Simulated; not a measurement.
# The vacancy V_Si in ThSiO4 (I4_1/amd) at charge −1

One charge state (−1) of a vacancy in ThSiO4 (I4_1/amd), run in a cell of 48 host atoms with 1 Si taken out.

Calculated with an electronic-structure code; plane-wave PAW DFT, PBEsol; relaxation and single points of a defect supercell at fixed charge in a uniform background.

## Step 1: Set-up

The cell holds 47 atoms: 8 Th, 7 Si and 32 O. Cell: a = 9.515 Å, b = 9.515 Å, c = 10.083 Å, α = 58.0°, β = 58.0°, γ = 64.0°. It derives from ThSiO4 (space group I4_1/amd). Nearest the centre at fractional (0.500, 0.500, 0.500): O30 at 1.64 Å, O17 at 1.64 Å, O46 at 1.64 Å, O33 at 1.64 Å, Th4 at 3.15 Å, Th2 at 3.15 Å, O37 at 3.49 Å, O40 at 3.49 Å. The cell carries charge −1.

Known beforehand: the electronic dielectric constant, (3.70, 3.70, 3.93), and the static one, (13.47, 13.47, 11.97), from a response run on this crystal (DFPT, PBEsol) at that run's own cell.

The cell's shortest repeat is 9.5 Å.

The total moment is held at 3 μB.

## Step 2: Geometry, PBEsol

Each atom starts 0.05 Å or so off its site in a random direction: a symmetric start keeps its symmetry, and would miss off-centre moves and Jahn–Teller distortions. Forces are taken at the zone centre alone. The cell holds 1 electron more than the neutral one, with a uniform background that keeps it neutral on the whole. The moment is locked at 3 μB to get this spin state; other moments, where tried, are runs of their own.

qm1_M3.relax/input.yaml reads:

```yaml
crystal:
  lattice:
    - [0.0, 7.12975487, 6.30160584]
    - [7.12975487, 0.0, 6.30160584]
    - [7.12975487, 7.12975487, 0.0]
  atoms:
    - { symbol: Th, position: [0.0, 0.0, 0.5] }
    - { symbol: Th, position: [0.25, 0.25, 0.75] }
    - { symbol: Th, position: [0.5, 0.5, 0.0] }
    - { symbol: Th, position: [0.75, 0.75, 0.25] }
    - { symbol: Th, position: [0.125, 0.625, 0.375] }
    - { symbol: Th, position: [0.375, 0.875, 0.625] }
    - { symbol: Th, position: [0.625, 0.125, 0.875] }
    - { symbol: Th, position: [0.875, 0.375, 0.125] }
    - { symbol: Si, position: [0.0, 0.0, 0.0] }
    - { symbol: Si, position: [0.25, 0.25, 0.25] }
    - { symbol: Si, position: [0.75, 0.75, 0.75] }
    - { symbol: Si, position: [0.125, 0.625, 0.875] }
    - { symbol: Si, position: [0.375, 0.875, 0.125] }
    - { symbol: Si, position: [0.625, 0.125, 0.375] }
    - { symbol: Si, position: [0.875, 0.375, 0.625] }
    - { symbol: O, position: [0.24484005, 0.42207044, 0.25515995] }
    - { symbol: O, position: [0.49484005, 0.67207044, 0.50515995] }
    - { symbol: O, position: [0.74484005, 0.92207044, 0.75515995] }
    - { symbol: O, position: [0.99484005, 0.17207044, 0.00515995] }
    - { symbol: O, position: [0.11984005, 0.79707044, 0.70292956] }
    - { symbol: O, position: [0.36984005, 0.04707044, 0.95292956] }
    - { symbol: O, position: [0.61984005, 0.29707044, 0.20292956] }
    - { symbol: O, position: [0.86984005, 0.54707044, 0.45292956] }
    - { symbol: O, position: [0.04707044, 0.36984005, 0.63015995] }
    - { symbol: O, position: [0.29707044, 0.61984005, 0.88015995] }
    - { symbol: O, position: [0.54707044, 0.86984005, 0.13015995] }
    - { symbol: O, position: [0.79707044, 0.11984005, 0.38015995] }
    - { symbol: O, position: [0.17207044, 0.99484005, 0.82792956] }
    - { symbol: O, position: [0.42207044, 0.24484005, 0.07792956] }
    - { symbol: O, position: [0.67207044, 0.49484005, 0.32792956] }
    - { symbol: O, position: [0.92207044, 0.74484005, 0.57792956] }
    - { symbol: O, position: [0.07792956, 0.25515995, 0.24484005] }
    - { symbol: O, position: [0.32792956, 0.50515995, 0.49484005] }
    - { symbol: O, position: [0.57792956, 0.75515995, 0.74484005] }
    - { symbol: O, position: [0.82792956, 0.00515995, 0.99484005] }
    - { symbol: O, position: [0.20292956, 0.88015995, 0.29707044] }
    - { symbol: O, position: [0.45292956, 0.13015995, 0.54707044] }
    - { symbol: O, position: [0.70292956, 0.38015995, 0.79707044] }
    - { symbol: O, position: [0.95292956, 0.63015995, 0.04707044] }
    - { symbol: O, position: [0.13015995, 0.45292956, 0.86984005] }
    - { symbol: O, position: [0.38015995, 0.70292956, 0.11984005] }
    - { symbol: O, position: [0.63015995, 0.95292956, 0.36984005] }
    - { symbol: O, position: [0.88015995, 0.20292956, 0.61984005] }
    - { symbol: O, position: [0.00515995, 0.82792956, 0.17207044] }
    - { symbol: O, position: [0.25515995, 0.07792956, 0.42207044] }
    - { symbol: O, position: [0.50515995, 0.32792956, 0.67207044] }
    - { symbol: O, position: [0.75515995, 0.57792956, 0.92207044] }
  host:
    repeats: [1, 1, 1]
    atoms:
      - { symbol: Th, position: [0.0, 0.0, 0.5] }
      - { symbol: Th, position: [0.25, 0.25, 0.75] }
      # ... 46 more atoms of the perfect host
total_charge: -1
basis:
  ecutwfc: 420
  xc_grid: 2
hamiltonian:
  xc: pbesol
kpoints:
  mp_grid: { grid: [1, 1, 1] }
magnetization:
  spin_polarized: true
  initial_magnetization: 3
  spin_locking: { lock_magnetization: hard }
scf:
  occupations: { method: fixed }
  max_iter: 80
output:
  forces: true
  charged_corrections:
    epsilon: [3.7, 3.7, 3.93]
    static_epsilon: [13.47, 13.47, 11.97]
    defect_position: [0.5, 0.5, 0.5]
relax:
  f_tol: 0.02
  max_steps: 80
  random_displacement: { amplitude: 0.05, seed: 457 }
checkpoint:
  write: "../qm1_M3.relax.run"
  compress: false
  write_wavefunctions: true
  write_every: 100000
```

The run is started by

```
> dft run input.yaml --threads 4 --pin off --max-ram 7536MiB --backend cpu --events-out ev --progress --plain --runs-dir out
```

Numbers of over 12 decimals in the logs are rounded to 6 here.

Log:

```text
[... repeated set-up lines and file paths are left out, and long positions are rounded to six places ...]
Engine: dft, aarch64-unknown-linux-gnu
Pseudopotentials: kind: paw
Pseudopotential: Th, paw, valence charge 12, recommended cutoff 420 eV (normal), Th.paw
Pseudopotential: Si, paw, valence charge 4, recommended cutoff 420 eV (normal), Si.paw
Pseudopotential: O, paw, valence charge 6, recommended cutoff 420 eV (normal), O.paw
Functional definition: PBEsol
  exchange = pbesol_x
  correlation = pbesol_c
Crystal: 47 atoms, lattice volume = 640.664 Å³
Basis set: ecut = 420 eV, 12505 PW (Γ), exchange–correlation on 128×128×144 points (8 copies of the dense FFT grid, shifted against one another)
Bands: 207, of which v1, the nominal top of the filled ones, is band 159 counted from 1 (158 counted from 0)
Symmetry: 1 space group operations
k-points: 1
Non-local potential: Th, projectors of the file, l = 0: 3, l = 1: 2, l = 2: 2, l = 3: 3
Non-local potential: Si, projectors of the file, l = 0: 2, l = 1: 2, l = 2: 2
Non-local potential: O, projectors of the file, l = 0: 2, l = 1: 2, l = 2: 1
PAW form: soft (Blöchl's): semilocal exchange-correlation on the pseudo side does not see the compensation charge
PAW frozen core: Th, regenerated for the run's functional, and the local potential with it (the file was generated under x = pbe(κ = 0.804, μ = 0.219515), c = pbe(β = 0.066725))
PAW frozen core: Si, regenerated for the run's functional, and the local potential with it (the file was generated under x = pbe(κ = 0.804, μ = 0.219515), c = pbe(β = 0.066725))
PAW frozen core: O, regenerated for the run's functional, and the local potential with it (the file was generated under x = pbe(κ = 0.804, μ = 0.219515), c = pbe(β = 0.066725))
PAW one-centre angular grid: Th, 590 points (default); XC on 64 Gauss nodes
PAW one-centre angular grid: Si, 110 points (default); XC on 64 Gauss nodes
PAW one-centre angular grid: O, 110 points (default); XC on 64 Gauss nodes
Initial density: superposition of atomic densities (chi_scale 0.1, normalization cell, long waves kept (reshape's long-wave potential 0.08 eV rms))
Starting moments: Σ|m| = 3 μB on 47 of 47 sites
Initial wavefunctions: pseudopotential atomic-orbital guess
Functional: x = pbesol(κ = 0.804, μ = 0.123457), c = pbesol(β = 0.046)
SCF iter   1: F=—  HF=-126816.407067 eV  |F-HF|=—  |Δ(HF+E_count)|=         —  Δρ=4.85e-2 (↑3.15e-2 ↓4.85e-2)  dr2=5.99e1  dr2_m=1.66e0  M=3.000 μB ∫|m|=3.134 μB  β_m=0.30  ethr=3.10e-3  ⟨swp⟩=4.0  Hψ=1350  notcnv=0  defer=71
preconditioner: auto → Resta (q_TF=auto, 2.426 Å⁻¹)  ε∞=5.7  [insulator: Δε(μ)=0.077 eV  Ē_g=11.739 eV  n_scr=160 (ndim 8)  ℏωp=25.5 eV  f_vac=0.000  ε∞_Penn≈5.7]
spin=Collinear: Resta preconditioning applied to the charge; magnetization (m = ρ↑ − ρ↓) channel mixes plain (no charge-response kernel on spin).
SCF iter   2: F=—  HF=-126809.177369 eV  |F-HF|=—  |Δ(HF+E_count)|=    7.23e0  Δρ=3.93e-2 (↑2.51e-2 ↓3.93e-2)  dr2=3.22e1  dr2_m=1.65e0  M=3.000 μB ∫|m|=3.152 μB  β_m=0.38  ethr=3.10e-3  ⟨swp⟩=3.0  Hψ=713  notcnv=0  defer=84
SCF iter   3: F=—  HF=-126807.423793 eV  |F-HF|=—  |Δ(HF+E_count)|=    1.75e0  Δρ=4.56e-2 (↑1.90e-2 ↓4.56e-2)  dr2=3.40e1  dr2_m=2.22e0  M=3.000 μB ∫|m|=3.232 μB  β_m=0.36  ethr=3.10e-3  ⟨swp⟩=3.5  Hψ=711  notcnv=0  defer=86
SCF iter   4: F=—  HF=-126804.931122 eV  |F-HF|=—  |Δ(HF+E_count)|=    2.49e0  Δρ=3.54e-2 (↑9.57e-3 ↓3.54e-2)  dr2=1.63e1  dr2_m=1.46e0  M=3.000 μB ∫|m|=3.243 μB  β_m=0.33  ethr=3.10e-3  ⟨swp⟩=5.0  Hψ=610  notcnv=0  defer=88
SCF iter   5: F=—  HF=-126803.888466 eV  |F-HF|=—  |Δ(HF+E_count)|=    1.04e0  Δρ=1.53e-2 (↑7.33e-3 ↓1.53e-2)  dr2=1.93e0  dr2_m=3.04e-1  M=3.000 μB ∫|m|=3.190 μB  β_m=0.34  ethr=3.10e-3  ⟨swp⟩=2.5  Hψ=477  notcnv=0  defer=84
SCF iter   6: F=—  HF=-126803.810710 eV  |F-HF|=—  |Δ(HF+E_count)|=   7.78e-2  Δρ=9.98e-3 (↑4.30e-3 ↓9.98e-3)  dr2=6.06e-1  dr2_m=1.36e-1  M=3.000 μB ∫|m|=3.219 μB  β_m=0.45  ethr=6.08e-4  ⟨swp⟩=3.5  Hψ=411  notcnv=0  defer=92
SCF iter   7: F=—  HF=-126803.871105 eV  |F-HF|=—  |Δ(HF+E_count)|=   6.04e-2  Δρ=8.28e-3 (↑2.34e-3 ↓8.28e-3)  dr2=7.41e-1  dr2_m=9.15e-2  M=3.000 μB ∫|m|=3.225 μB  β_m=0.46  ethr=1.91e-4  ⟨swp⟩=3.0  Hψ=629  notcnv=0  defer=93
SCF iter   8: F=—  HF=-126803.879181 eV  |F-HF|=—  |Δ(HF+E_count)|=   8.08e-3  Δρ=2.19e-3 (↑9.78e-4 ↓2.19e-3)  dr2=5.77e-2  dr2_m=6.96e-3  M=3.000 μB ∫|m|=3.240 μB  β_m=0.52  ethr=1.91e-4  ⟨swp⟩=2.5  Hψ=471  notcnv=0  defer=92
SCF iter   9: F=—  HF=-126803.888512 eV  |F-HF|=—  |Δ(HF+E_count)|=   9.33e-3  Δρ=7.30e-4 (↑4.80e-4 ↓7.30e-4)  dr2=7.52e-3  dr2_m=7.22e-4  M=3.000 μB ∫|m|=3.242 μB  β_m=0.76  ethr=1.82e-5  ⟨swp⟩=3.5  Hψ=526  notcnv=0  defer=93
SCF iter  10: F=—  HF=-126803.893141 eV  |F-HF|=—  |Δ(HF+E_count)|=   4.63e-3  Δρ=2.46e-4 (↑1.97e-4 ↓2.46e-4)  dr2=1.02e-3  dr2_m=2.27e-5  M=3.000 μB ∫|m|=3.241 μB  β_m=0.70  ethr=2.37e-6  ⟨swp⟩=2.0  Hψ=581  notcnv=0  defer=93
SCF iter  11: F=—  HF=-126803.893317 eV  |F-HF|=—  |Δ(HF+E_count)|=   1.76e-4  Δρ=1.14e-4 (↑7.39e-5 ↓1.14e-4)  dr2=1.65e-4  dr2_m=1.58e-5  M=3.000 μB ∫|m|=3.241 μB  β_m=0.72  ethr=3.23e-7  ⟨swp⟩=2.0  Hψ=625  notcnv=0  defer=93
SCF iter  12: F=—  HF=-126803.893376 eV  |F-HF|=—  |Δ(HF+E_count)|=   5.93e-5  Δρ=1.48e-4 (↑4.52e-5 ↓1.48e-4)  dr2=2.96e-4  dr2_m=2.03e-5  M=3.000 μB ∫|m|=3.241 μB  β_m=0.60  ethr=5.19e-8  ⟨swp⟩=2.0  Hψ=591  notcnv=0  defer=93
SCF iter  13: F=—  HF=-126803.893367 eV  |F-HF|=—  |Δ(HF+E_count)|=   9.56e-6  Δρ=7.31e-5 (↑2.17e-5 ↓7.31e-5)  dr2=6.46e-5  dr2_m=6.61e-6  M=3.000 μB ∫|m|=3.241 μB  β_m=0.57  ethr=5.19e-8  ⟨swp⟩=2.0  Hψ=571  notcnv=0  defer=93
SCF iter  14: F=-126803.893365 eV  HF=-126803.893369 eV  |F-HF|=3.40e-6  |Δ(HF+E_count)|=   2.04e-6  Δρ=2.01e-5 (↑1.22e-5 ↓2.01e-5)  dr2=5.96e-6  dr2_m=5.39e-7  M=3.000 μB ∫|m|=3.241 μB  ethr=3.15e-9  ⟨swp⟩=2.0  Hψ=1139  notcnv=0
SCF 1 converged in 14 iterations: F = -126803.893365 eV  dr2 = 5.96e-6
  greatest PAW one-centre occupation: 0.980 electrons in one spin orbital (limit 2), on the Th atom at site 6 (counted from 0), in its partial waves of l = 0
relax step   1: F+E_penalty+E_count = -126803.89336541 eV  Δ(F+E_penalty+E_count) = +0.000e0 eV  max|allowed force component| = 3.540e0 eV/Å  Δτ_max = 0.0000 Å  (14 SCF iters, dr2 threshold 1.00e-5 eV, accepted)
[... the SCF cycles and remarks between the steps are left out from here to the last step ...]
relax step   2: F+E_penalty+E_count = -126804.68033755 eV  Δ(F+E_penalty+E_count) = -7.870e-1 eV  max|allowed force component| = 2.414e0 eV/Å  Δτ_max = 0.1968 Å  (15 SCF iters, dr2 threshold 1.00e-4 eV, accepted)
[...]
SCF iter   1: F=—  HF=-126805.786220 eV  |F-HF|=—  |Δ(HF+E_count)|=         —  Δρ=4.96e-4 (↑2.34e-4 ↓4.96e-4)  dr2=2.32e-3  dr2_m=3.36e-4  M=3.000 μB ∫|m|=3.220 μB  β_m=0.30  ethr=6.78e-6  ⟨swp⟩=4.5  Hψ=951  notcnv=0  defer=93
SCF iter   2: F=—  HF=-126805.786108 eV  |F-HF|=—  |Δ(HF+E_count)|=   1.11e-4  Δρ=4.83e-4 (↑1.83e-4 ↓4.83e-4)  dr2=2.56e-3  dr2_m=2.86e-4  M=3.000 μB ∫|m|=3.220 μB  β_m=0.29  ethr=7.32e-7  ⟨swp⟩=2.0  Hψ=583  notcnv=0  defer=90
SCF iter   3: F=—  HF=-126805.786042 eV  |F-HF|=—  |Δ(HF+E_count)|=   6.69e-5  Δρ=4.59e-4 (↑1.40e-4 ↓4.59e-4)  dr2=2.17e-3  dr2_m=2.90e-4  M=3.000 μB ∫|m|=3.220 μB  β_m=0.14  ethr=7.32e-7  ⟨swp⟩=2.0  Hψ=404  notcnv=0  defer=84
SCF iter   4: F=—  HF=-126805.785933 eV  |F-HF|=—  |Δ(HF+E_count)|=   1.08e-4  Δρ=1.36e-4 (↑9.60e-5 ↓1.36e-4)  dr2=1.64e-4  dr2_m=3.21e-5  M=3.000 μB ∫|m|=3.220 μB  β_m=0.25  ethr=6.85e-7  ⟨swp⟩=1.0  Hψ=331  notcnv=0  defer=83
SCF iter   5: F=—  HF=-126805.785882 eV  |F-HF|=—  |Δ(HF+E_count)|=   5.16e-5  Δρ=4.89e-5 (↑2.58e-5 ↓4.89e-5)  dr2=2.70e-5  dr2_m=3.25e-6  M=3.000 μB ∫|m|=3.220 μB  β_m=0.24  ethr=5.18e-8  ⟨swp⟩=2.0  Hψ=606  notcnv=0  defer=83
SCF iter   6: F=—  HF=-126805.786934 eV  |F-HF|=—  |Δ(HF+E_count)|=   1.05e-3  Δρ=2.65e-5 (↑1.87e-5 ↓2.65e-5)  dr2=6.35e-6  dr2_m=1.14e-6  M=3.000 μB ∫|m|=3.220 μB  β_m=0.48  ethr=8.51e-9  ⟨swp⟩=2.0  Hψ=383  notcnv=0  defer=83
SCF iter   7: F=—  HF=-126805.786933 eV  |F-HF|=—  |Δ(HF+E_count)|=   3.89e-7  Δρ=9.63e-6 (↑5.74e-6 ↓9.63e-6)  dr2=8.55e-7  dr2_m=1.63e-7  M=3.000 μB ∫|m|=3.220 μB  β_m=0.52  ethr=2.00e-9  ⟨swp⟩=2.0  Hψ=580  notcnv=0  defer=83
SCF iter   8: F=—  HF=-126805.786934 eV  |F-HF|=—  |Δ(HF+E_count)|=   5.15e-8  Δρ=3.57e-6 (↑2.07e-6 ↓3.57e-6)  dr2=1.60e-7  dr2_m=1.65e-8  M=3.000 μB ∫|m|=3.220 μB  β_m=0.63  ethr=2.70e-10  ⟨swp⟩=2.0  Hψ=556  notcnv=0  defer=83
SCF iter   9: F=—  HF=-126805.786934 eV  |F-HF|=—  |Δ(HF+E_count)|=   5.14e-8  Δρ=6.39e-6 (↑1.42e-6 ↓6.39e-6)  dr2=5.15e-7  dr2_m=4.44e-8  M=3.000 μB ∫|m|=3.220 μB  β_m=0.48  ethr=3.15e-11  ⟨swp⟩=4.0  Hψ=1101  notcnv=0  recentre
iter 10 did not close the SCF: its close was put off for a magnetic moment that had not settled (scf_convergence_deferred on its scf_iter line)
SCF iter  10: F=-126805.786934 eV  HF=-126805.786934 eV  |F-HF|=4.20e-8  |Δ(HF+E_count)|=   2.52e-8  Δρ=2.22e-6 (↑8.47e-7 ↓2.22e-6)  dr2=6.86e-8  dr2_m=5.14e-9  M=3.000 μB ∫|m|=3.220 μB  β_m=0.45  ethr=3.15e-11  ⟨swp⟩=2.0  Hψ=1267  notcnv=0
SCF iter  11: F=-126805.786934 eV  HF=-126805.786934 eV  |F-HF|=6.98e-10  |Δ(HF+E_count)|=   4.50e-9  Δρ=5.14e-7 (↑2.72e-7 ↓5.14e-7)  dr2=2.76e-9  dr2_m=4.32e-10  M=3.000 μB ∫|m|=3.220 μB  ethr=2.16e-11  ⟨swp⟩=2.0  Hψ=946  notcnv=0
SCF 6 converged in 11 iterations: F = -126805.786934 eV  dr2 = 2.76e-9
relax step   6: F+E_penalty+E_count = -126805.78693357 eV  Δ(F+E_penalty+E_count) = -8.304e-4 eV  max|allowed force component| = 1.346e-2 eV/Å  Δτ_max = 0.0055 Å  (11 SCF iters, accepted)
NSCF: frozen V_eff on 1 k-points
the band table was solved once a step of the walk had ended and its energy, with any forces and stress, was formed, with the checks that follow a solve (2090 applications of the Hamiltonian). They found nothing against the state; [...]
SCF converged after 11 iterations
Stability checked in part: among states of this total moment the steps that led to this state did not find it unstable. No probe was made; neither looks for a lower state of another moment (fixed_total_moment; see scf.lower_state_search)
Magnetization: 3.0000 μB (160.0000 up, 157.0000 down)
Absolute magnetization: 3.2263 μB (∫|ρ↑−ρ↓|, with the PAW one-centre terms)
Spin contamination: 0.0138 ħ² per cell (⟨S²⟩ above its minimum at these occupations)
Per-site moments (μB) at R_I (Å): [(-0.000175192, 0.970357), (0.00689074, 0.944045), (-0.000177214, 0.970292), [... 44 left out ...]
Free energy (F): -126805.786934 eV
Harris-Foulkes:  -126805.786934 eV  (|F-HF|=6.98e-10)
Internal energy: -126805.786934 eV  (E = F + TS)
E sigma→0 (E₀):  -126805.786934 eV
Fermi energy:    7.400882 (↑ 7.198694, ↓ 7.400882) eV
--- Per-component energies (eV) ---
  E_band       = -494.930287
  E_kinetic    = 7794.347161
  E_local      = -15735.659159  (includes V_loc(G=0)·N_el)
  E_nonlocal   = 2991.170445
  E_hartree    = 5395.760197
  E_xc         = -5840.423998
  E_vxc        = -4789.582996  (∫ρ·V_xc dr)
  E_paw        = -103363.247920  (= ΣΔE_a)
  E_vpaw       = -1546.805282  (= ΣTr[D̂ρ^β])
  E_aug_tail   = 0.078638  (compensation charges beyond the density's cutoff)
  E_ewald      = -18050.261064
  E_core_change = 2.448767  (= ΣΔE_core)
  E_smearing   = -0.000000  (= −TS)
  E_closure    = 0.000000  (closes the sum)
  E_deformation_potential = -17.165837  (in the stress; not in F)
  Σ components = -126805.786934   (vs F -126805.786934, Δ=0.00e0)
--- Forces (eV/Å), atoms counted from 1 ---
  atom   1  Th    -0.00068764    -0.00260716    -0.00086104
  atom   2  Th     0.00240565    -0.00120852     0.01072927
  [... 1 atom left out ...]
  atom   4  Th    -0.00406318     0.00021316    -0.00459660
  [... 12 atoms left out ...]
  atom  17  O      0.00870456    -0.00005284     0.00035070
  [... 5 atoms left out ...]
  atom  23  O      0.00185970     0.00366619    -0.00268823
  [... 2 atoms left out ...]
  atom  26  O      0.00204214    -0.00426430    -0.00145161
  [... 3 atoms left out ...]
  atom  30  O      0.00006194     0.00109178    -0.00505645
  [... 2 atoms left out ...]
  atom  33  O      0.00163859    -0.00820526     0.00214564
  [... 3 atoms left out ...]
  atom  37  O     -0.00858913    -0.00036621     0.00010123
  [... 2 atoms left out ...]
  atom  40  O      0.00203200     0.00055604     0.00437928
  [... 5 atoms left out ...]
  atom  46  O      0.00019182     0.00983159     0.00123983
  [... 1 atom left out ...]
  max |Σ_I F_I| component: 3.17e-5 eV/Å
--- Charged-cell corrections in eV (Makov–Payne, q = -1.000 e, ε = [13.470, 13.470, 11.970]) ---
  F (periodic)     = -126805.786934  (uncorrected; the corrections below are reported, never added to it)
  E_corr1          = +0.186262  (monopole, q²α_M/2ε̄L, of the cell on which ε is isotropic)
  F Makov-Payne    = -126805.600672  (F + E_corr1; no measured alignment; for a localised charge, not one spread in a band: unchecked)
  no potential alignment in this run, which stands beside a crystal: run the host's input off dft write-host-input, and read the two finished runs by dft place-levels (neither reads a slab, a wire or a sheet, whose cell leaves a vacuum)
--- Band table (eV) ---
  k-point 0 ↑: bands = ["-29.2784", "-29.2740", "-29.0849", "-29.0841", [... 199 left out ...] "13.5135", "13.5136", "13.5230", "13.5342"]
  k-point 0 ↓: bands = ["-29.2781", "-29.2742", "-29.0585", "-29.0574", [... 199 left out ...] "13.5222", "13.5230", "13.5439", "13.5597"]
--- Relaxed structure (6 steps of the walk, 6 accepted, 0 SCFs on fresh bases) ---
  F+E_penalty+E_count = -126805.78693357 eV   max|allowed force component| = 1.346e-2 eV/Å
  atoms:
    - { symbol: Th, position: [-1.772594508605741e-5, 0.000236, 0.500282] }
    - { symbol: Th, position: [0.254964, 0.255177, 0.745324] }
    [... 1 atom left out ...]
    - { symbol: Th, position: [0.744870, 0.745129, 0.255399] }
    [... 12 atoms left out ...]
    - { symbol: O, position: [0.503733, 0.690743, 0.496539] }
    [... 5 atoms left out ...]
    - { symbol: O, position: [0.871802, 0.546998, 0.453425] }
    [... 2 atoms left out ...]
    - { symbol: O, position: [0.546847, 0.871955, 0.128468] }
    [... 3 atoms left out ...]
    - { symbol: O, position: [0.690577, 0.504004, 0.309582] }
    [... 2 atoms left out ...]
    - { symbol: O, position: [0.309519, 0.496160, 0.504208] }
    [... 3 atoms left out ...]
    - { symbol: O, position: [0.453180, 0.128409, 0.547128] }
    [... 2 atoms left out ...]
    - { symbol: O, position: [0.128137, 0.453434, 0.872091] }
    [... 5 atoms left out ...]
    - { symbol: O, position: [0.495997, 0.309712, 0.690822] }
    [... 1 atom left out ...]
```

Elapsed: 43 s, on 4 threads of Arm Neoverse V2, shared host; peak memory 1 GiB; 2.8 min of CPU time.

The steps of the relaxation:

```
step  energy less that of the first step (eV)  largest force component (eV/Å)
   1                                   0.0000                          3.5404
   2                                  -0.7870                          2.4139
   3                                  -1.7859                          0.5016
   4                                  -1.8906                          0.1095
   5                                  -1.8927                          0.0636
   6                                  -1.8936                          0.0135
```

The atoms that moved most (Å, from the sites as typed, ahead of the random displacement, the mean shift of all atoms taken out):

```
atom      dx      dy      dz  length
 O30  -0.069  -0.001   0.173   0.186
 O33  -0.001  -0.066  -0.174   0.186
 O46   0.000   0.066  -0.174   0.186
 O17   0.068   0.000   0.172   0.185
 Th4   0.000   0.000  -0.064   0.064
 Th2   0.000   0.000   0.063   0.063
 Th6  -0.048   0.000   0.026   0.055
 Th8   0.048   0.000   0.026   0.054
```

The largest force component ends at 0.0135 eV/Å, within the tolerance of 0.02 eV/Å. The energy fell by 1.89 eV, counted from the randomly displaced start.

The atoms nearest to the centre after the run:

```
atom  distance (Å)
 O33         1.806
 O30         1.808
 O46         1.809
 O17         1.812
 Th2         3.087
 Th4         3.088
 O37         3.508
 O26         3.511
 O40         3.513
 O23         3.513
```

[end of part 1 of 2]

[Logs are printed without paths, hosts, clocks, repeated set-up lines and the standing remarks that a program may print on its own settings, such as how far it seeks lower states.]

[Hosts, paths, dates, database ids (printed as entryN), source tags and the programs' standing remarks are cut or masked in the printed files.]

[A defect's name tells the site on which it was built; relaxed atoms can leave that site.]

[For some hosts the program warned that the k-mesh of the response run may be too coarse for force constants and the static dielectric constant; such warnings are not shown here.]
